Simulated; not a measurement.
# Direct or indirect: GeF4 sheet (P4/mmm)

```
Ge F
1.0
     3.84387    0.00000    0.00000
     3.84387    3.84387    0.00000
     0.00000    0.00000   18.43000
Ge F
1 4
Cartesian
  0.0000 0.0000 9.2150
  3.8439 1.9219 9.2150
  1.9219 0.0000 9.2150
  0.0000 0.0000 10.9294
  0.0000 0.0000 7.5006
```

Method: PBE, independent particles, without spin-orbit coupling, line width 0.1 eV (Gaussian). The band structure gives a fundamental gap of 4.35 eV. The spectrum of vertical transitions near the edge:

```csv
E (eV),"absorbance (%), E ∥ xy"
3.90,0.00
4.02,0.00
4.14,0.00
4.26,0.00
4.38,0.00
4.50,0.00
4.62,0.19
4.74,0.67
4.86,0.80
4.98,0.78
5.10,0.75
5.22,0.73
5.34,0.71
5.46,0.69
5.58,0.67
5.70,0.65
5.82,0.81
5.94,1.33
```

Problem. Is the gap direct or indirect, and about where do vertical transitions set in?

Solution. Indirect, by the band path, whose least direct gap is 4.68 eV. The curves fit this: they stay near zero above 4.35 eV and rise only from about 4.7 eV, though a forbidden direct transition would look alike. Lines are broadened by 0.1 eV, which spreads the edge, and phonons, which would give weak absorption from the fundamental gap up, are left out.

Cells made by substitution are models, which may or may not match a known phase.

Wall times of the underlying runs (PBE, GeF4, 5 atoms, k-mesh 10×10×1, cutoff 420 eV), all on 4 threads of Intel Xeon Platinum 8375C at 2.90GHz (Ice Lake), shared host:

| run | dense mesh | wall time |
| --- | --- | --- |
| cell relaxation | – | 15 s |
| SCF and bands | – | 4.6 s |
| SCF and optical response | 14×14×1 | 19 s |

[Logs are printed without paths, hosts, clocks, repeated set-up lines and the standing remarks that a program may print on its own settings, such as how far it seeks lower states.]
